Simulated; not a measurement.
# EuZnGe: which magnetic order is lowest, part 2 of 2

A self-consistent run ends on one state, which hangs on the start. Several orders of EuZnGe are therefore started and their energies compared.

Plane-wave spin-polarised DFT; first run at PBEsol; each input names its own settings.

So far, largest site moment (μB): step 2 (run 1 (ferro ++)) 6.75; step 3 (start 2: antiferro q=(0,1/2,1/2) +−+−) 6.71.

## 4. Order 3, typed as antiferro +−

Level of this step: PBEsol; plane-wave spin-polarised DFT, collinear, default PAW files, self-consistent single point.

The density is converged from the given moments; the state reached depends on that start.

input.yaml reads:

```yaml
crystal:
  lattice:
    - [4.2801082499, 0.0, 0.0]
    - [-2.140054125, 3.7066824754, 0.0]
    - [0.0, 0.0, 8.66232078]
  atoms:
    - { symbol: Eu, position: [0.0, 0.0, 0.5], spin: 7.0 }
    - { symbol: Eu, position: [0.0, 0.0, 0.0], spin: -7.0 }
    - { symbol: Zn, position: [0.66666667, 0.33333333, 0.75] }
    - { symbol: Zn, position: [0.33333333, 0.66666667, 0.25] }
    - { symbol: Ge, position: [0.66666667, 0.33333333, 0.25] }
    - { symbol: Ge, position: [0.33333333, 0.66666667, 0.75] }
magnetization:
  spin_polarized: true
kpoints:
  mp_grid: { grid: [10, 10, 4] }
hamiltonian:
  xc: pbesol
scf:
  occupations: { method: fermi_dirac, width: 0.1 }
  lower_state_search: "off"
checkpoint:
  write: ground.run
  compress: false
  write_wavefunctions: false
  write_every: 100000
```

Run with:

```console
dft run input.yaml --threads 4 --pin off --max-ram 8192MiB --backend cpu --events-out ev --progress --plain --runs-dir out
```

Numbers of over 12 decimals in the logs are rounded to 6 here.

The program printed:

```text
[...]
Crystal: 6 atoms, lattice volume = 137.428 Å³
Basis set: ecut = 420 eV, 2663 PW (Γ)
Bands: 60, of which v1, the nominal top of the filled ones, is band 43 counted from 1 (42 counted from 0)
Symmetry: 12 space group operations
[...]
k-points: 50 of 400
[...]
Starting moments: Σ|m| = 14 μB on 2 of 6 sites
[...]
Per-site moments (μB) at R_I (Å): [(6.721021, 1.355374), (-6.721115, 1.355374), (-7.63127144348776e-8, 1.019338), (-7.631271412772734e-8, 1.019338), (7.420168745359594e-8, 1.019338), (7.420168751149435e-8, 1.019338)]
Free energy (F): -32401.365652 eV
[...]
Internal energy: -32401.136272 eV  (E = F + TS)
E sigma→0 (E₀):  -32401.250962 eV
Entropy (-TS):   -0.229380 eV (-38.230 meV/atom)
Fermi energy:    10.679935 eV
[...]
[key lines of the parts left out:]
SCF converged after 20 iterations
Magnetization: -0.0001 μB (43.0000 up, 43.0000 down)
```

Wall time 32 s (4 threads of Intel Xeon Platinum 8488C (Sapphire Rapids), shared host); peak memory 1 GiB.

Site moment by atom:

| atom | site moment (μB) |
| --- | --- |
| Eu1 | 6.72 |
| Eu2 | -6.72 |
| Zn3 | 0.00 |
| Zn4 | 0.00 |
| Ge5 | 0.00 |
| Ge6 | 0.00 |

The run ends antiferromagnetic, with moments up to 6.72 μB, 8.21 meV an atom above the first run in free energy.

## 5. Order 4, typed as antiferro q=(0,0,1/2) +−+−

The cell is doubled to 12 atoms to hold this order.

input.yaml, the sections that differ from step 4:

```yaml
crystal:
  lattice:
    - [4.2801082499, 0.0, 0.0]
    - [-2.140054125, 3.7066824754, 0.0]
    - [0.0, 0.0, 17.32464156]
  atoms:
    - { symbol: Eu, position: [0.0, 0.0, 0.25], spin: 7.0 }
    - { symbol: Eu, position: [0.0, 0.0, 0.75], spin: -7.0 }
    - { symbol: Eu, position: [0.0, 0.0, 0.0], spin: 7.0 }
    - { symbol: Eu, position: [0.0, 0.0, 0.5], spin: -7.0 }
    - { symbol: Zn, position: [0.66666667, 0.33333333, 0.375] }
    - { symbol: Zn, position: [0.66666667, 0.33333333, 0.875] }
    - { symbol: Zn, position: [0.33333333, 0.66666667, 0.125] }
    - { symbol: Zn, position: [0.33333333, 0.66666667, 0.625] }
    - { symbol: Ge, position: [0.66666667, 0.33333333, 0.125] }
    - { symbol: Ge, position: [0.66666667, 0.33333333, 0.625] }
    - { symbol: Ge, position: [0.33333333, 0.66666667, 0.375] }
    - { symbol: Ge, position: [0.33333333, 0.66666667, 0.875] }
kpoints:
  mp_grid: { grid: [10, 10, 2] }
# magnetization, hamiltonian, scf, checkpoint: as in step 4
```

The program printed:

```text
[...]
Crystal: 12 atoms, lattice volume = 274.855 Å³
Basis set: ecut = 420 eV, 5367 PW (Γ)
Bands: 120, of which v1, the nominal top of the filled ones, is band 86 counted from 1 (85 counted from 0)
Symmetry: 12 space group operations
[...]
k-points: 28 of 200 (time reversal used)
[...]
Starting moments: Σ|m| = 28 μB on 4 of 12 sites
[...]
Free energy (F): -64802.768327 eV
[...]
Internal energy: -64802.325676 eV  (E = F + TS)
E sigma→0 (E₀):  -64802.547002 eV
Entropy (-TS):   -0.442652 eV (-36.888 meV/atom)
Fermi energy:    10.669623 eV
[...]
[key lines of the parts left out:]
SCF converged after 18 iterations
Magnetization: 0.0000 μB (86.0000 up, 86.0000 down)
```

Wall time 52 s (4 threads); peak memory 1.8 GiB; 3.3 min of CPU time.

The run ends antiferromagnetic, with moments up to 6.73 μB, 5.12 meV an atom above the first run in free energy.

## 6. The states side by side

Lowest of the starts tried; no proof of the ground state. Ranking, by row:

| typed order | final state | order kept | energy over the lowest (meV an atom) | energy (meV a magnetic atom) | largest moment (μB) | net moment (μB a cell) | atoms |
| --- | --- | --- | --- | --- | --- | --- | --- |
| ferro ++ | ferromagnetic | yes | 0 | 0 | 6.747 | 14.01 | 6 |
| antiferro q=(0,0,1/2) +-+- | antiferromagnetic | yes | 5.122 | 15.37 | 6.734 | 0 | 12 |
| antiferro +- | antiferromagnetic | yes | 8.207 | 24.62 | 6.721 | 0 | 6 |
| antiferro q=(0,1/2,1/2) +-+- | antiferromagnetic | yes | 8.428 | 25.28 | 6.712 | 0 | 12 |

## 7. Check by the couplings

Couplings from a run on the lowest state (constrained moments), for some of the shells:

| pair | distance (Å) | mean J (meV) | range within the shell (meV) |
| --- | --- | --- | --- |
| Eu–Eu | 4.28 | 1.20 | 0 |
| Eu–Eu | 4.33 | 1.59 | 0 |
| Eu–Eu | 6.09 | 0.355 | 0 |
| Eu–Eu | 7.41 | 0.0394 | 0 |
| Eu–Eu | 8.56 | 0.0483 | 0 |
| Eu–Eu | 8.59 | 0.212 | 0 |
| Eu–Eu | 8.66 | 0.144 | 0 |
| Eu–Eu | 9.59 | 0.0458 | 0 |

With E = −Σ J e·e over ordered pairs, summed pair by pair out to 11.32 Å, the orders cost (meV a magnetic atom):

| typed order | self-consistent | from the couplings |
| --- | --- | --- |
| ferro ++ | 0.0 | 0.0 |
| antiferro q=(0,0,1/2) +-+- | 15.4 | 12.3 |
| antiferro +- | 24.6 | 21.0 |
| antiferro q=(0,1/2,1/2) +-+- | 25.3 | 21.4 |

## 8. Outcome

| Property | Result |
| --- | --- |
| lowest state found | ferromagnetic (typed ferro ++) |
| largest site moment in that state | 6.75 μB |
| net moment a cell in that state | 14.0 μB |
| next state | antiferromagnetic, 15.4 meV a magnetic atom higher |

What this shows: Of the runs that finished, the ferromagnetic state from the start «ferro ++» lies lowest, with moments up to 6.75 μB, 15 meV a magnetic atom below the next, an antiferromagnetic state. The moments on Eu change by no more than 1 % between the orders, so they keep their size. The couplings rank the orders as the self-consistent runs do; the largest miss is 3.90 meV, on an order at 25.3 meV. These are free energies at a smearing of 0.1 eV.

**Limits.** The k meshes of the cells are not all equivalent, which blurs small differences. Only free energies at a smearing of 0.1 eV are compared; with states at the Fermi level the differences shift at zero width. Only the starts of this study were tried; further patterns, canted and longer-period orders are not in the ranking. The cell is a computed entry of a database, at its computed volume; whether it is the phase that this substance takes at low temperature was not checked, so the results belong to this structure alone. The program's own search for lower states was off in the run that this rests on. Without a U the 4f levels lie too near the Fermi level, which distorts moments, couplings and any orbital moment. The 4f shell is half filled, so it carries no orbital moment to first order.

[Logs and program files are shortened in this print: banners, set-up blocks, solver, clock and traceback lines can be left out without a mark of their own.]

[Logs are printed without paths, hosts, clocks, repeated set-up lines and the standing remarks that a program may print on its own settings, such as how far it seeks lower states.]

[Hosts, paths, dates, database ids (printed as entryN), source tags and the programs' standing remarks are cut or masked in the printed files.]

[Where a cell is said to come from a database of computed structures, the database is the Materials Project.]
